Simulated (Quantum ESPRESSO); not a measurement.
Records of electronic-structure calculations.

### Gd2O3 (P-3m1): zone-centre phonons

Symmetry: P-3m1, No. 164, trigonal system. The conventional cell has a = 3.681 Å, b = 3.681 Å, c = 5.810 Å, α = 90.00°, β = 90.00°, γ = 120.00°. Nearest to Gd lie 7 O at 2.21 to 2.57 Å. Nearest to O lie 6 Gd at 2.57 Å. Nearest to O lie 4 Gd at 2.21 to 2.30 Å. Farther neighbours and most contacts between anions are not listed.

```yaml
method: DFT PBEsol, scalar-relativistic, plane waves, PseudoDojo norm-conserving, 4f in core pseudopotentials
program: Quantum ESPRESSO 7.5
settings_of_one_run: cutoff 84 Ry, 9×9×4 k-mesh, fixed occupations, response threshold 1.00e-18, field response on, q point (0, 0, 0)
notes: The files freeze the 4f shell of Gd into the core, so its moment is left out. These are harmonic frequencies at zero temperature: anharmonic shifts and linewidths and thermal expansion are left out. Spin-orbit coupling is left out, which can matter for the heavy elements here. The 4f electrons are frozen in the core as for a trivalent ion, in files made for PBE, so their moments and any magnetic order are left out. The structure comes from a database and need not be the phase that is stable at ambient conditions.
space_group_after_relaxation: P-3m1
volume_per_atom: 13.6 Å³
gap_on_the_k_mesh: 4.03 eV
highest_optical_zone_centre_mode_no_lo_to_term: 492.9 cm⁻¹
lowest_optical_zone_centre_mode: 106.0 cm⁻¹
highest_mode_moved_by_the_lo_to_term: 606.3 cm⁻¹
mean_high_frequency_dielectric_constant: 4.63
largest_born_charge_in_size_third_of_the_trace: 3.85 e
mean_static_dielectric_constant: 21.4
imaginary_optical_modes_at_the_zone_centre_no_q_mesh_in_this_session: none
```

At the PBEsol level the optical modes of Gd2O3 (P-3m1) at the zone centre (no LO-TO term) run from 106 to 493 cm⁻¹. Along the directions run, the highest mode that the macroscopic field moves lies at 606 cm⁻¹.

Wall times in the study that this comes from, which may hold more runs than are used here (PBEsol, Gd2O3, 5 atoms), on shared hosts:

| program | run | k-mesh | cutoff | hardware | runs | wall time |
| --- | --- | --- | --- | --- | --- | --- |
| Quantum ESPRESSO's pw.x | SCF | 6×6×4 | 84 Ry | 4 MPI ranks of Arm Neoverse V1 | 1 | 28 s |
| Quantum ESPRESSO's pw.x | cell relaxation | 9×9×4 | 101 Ry | 4 MPI ranks of Arm Neoverse V1 | 1 | 12 min |
| Quantum ESPRESSO's pw.x | SCF | 9×9×4 | 84 Ry | 4 MPI ranks of Arm Neoverse V1 | 3 | 1.8 to 6 min each |
| Quantum ESPRESSO's ph.x | phonons by linear response | 9×9×4 | 84 Ry | 4 MPI ranks of Arm Neoverse V1 | 1 | 44 min |
| Quantum ESPRESSO's dynmat.x | zone-centre modes, IR and Raman | 9×9×4 | 84 Ry | 1 thread of Arm Neoverse V1 | 4 | 0.45 s each |

Each time is that of one step. Some steps read the files of earlier runs, which need not all be listed here.

[Host names and launcher messages were left out of these logs when they were recorded.]

[Logs are printed without paths, hosts, clocks, repeated set-up lines and the standing remarks that a program may print on its own settings, such as how far it seeks lower states.]

[Hosts, paths, dates, database ids (printed as entryN), source tags and the programs' standing remarks are cut or masked in the printed files.]
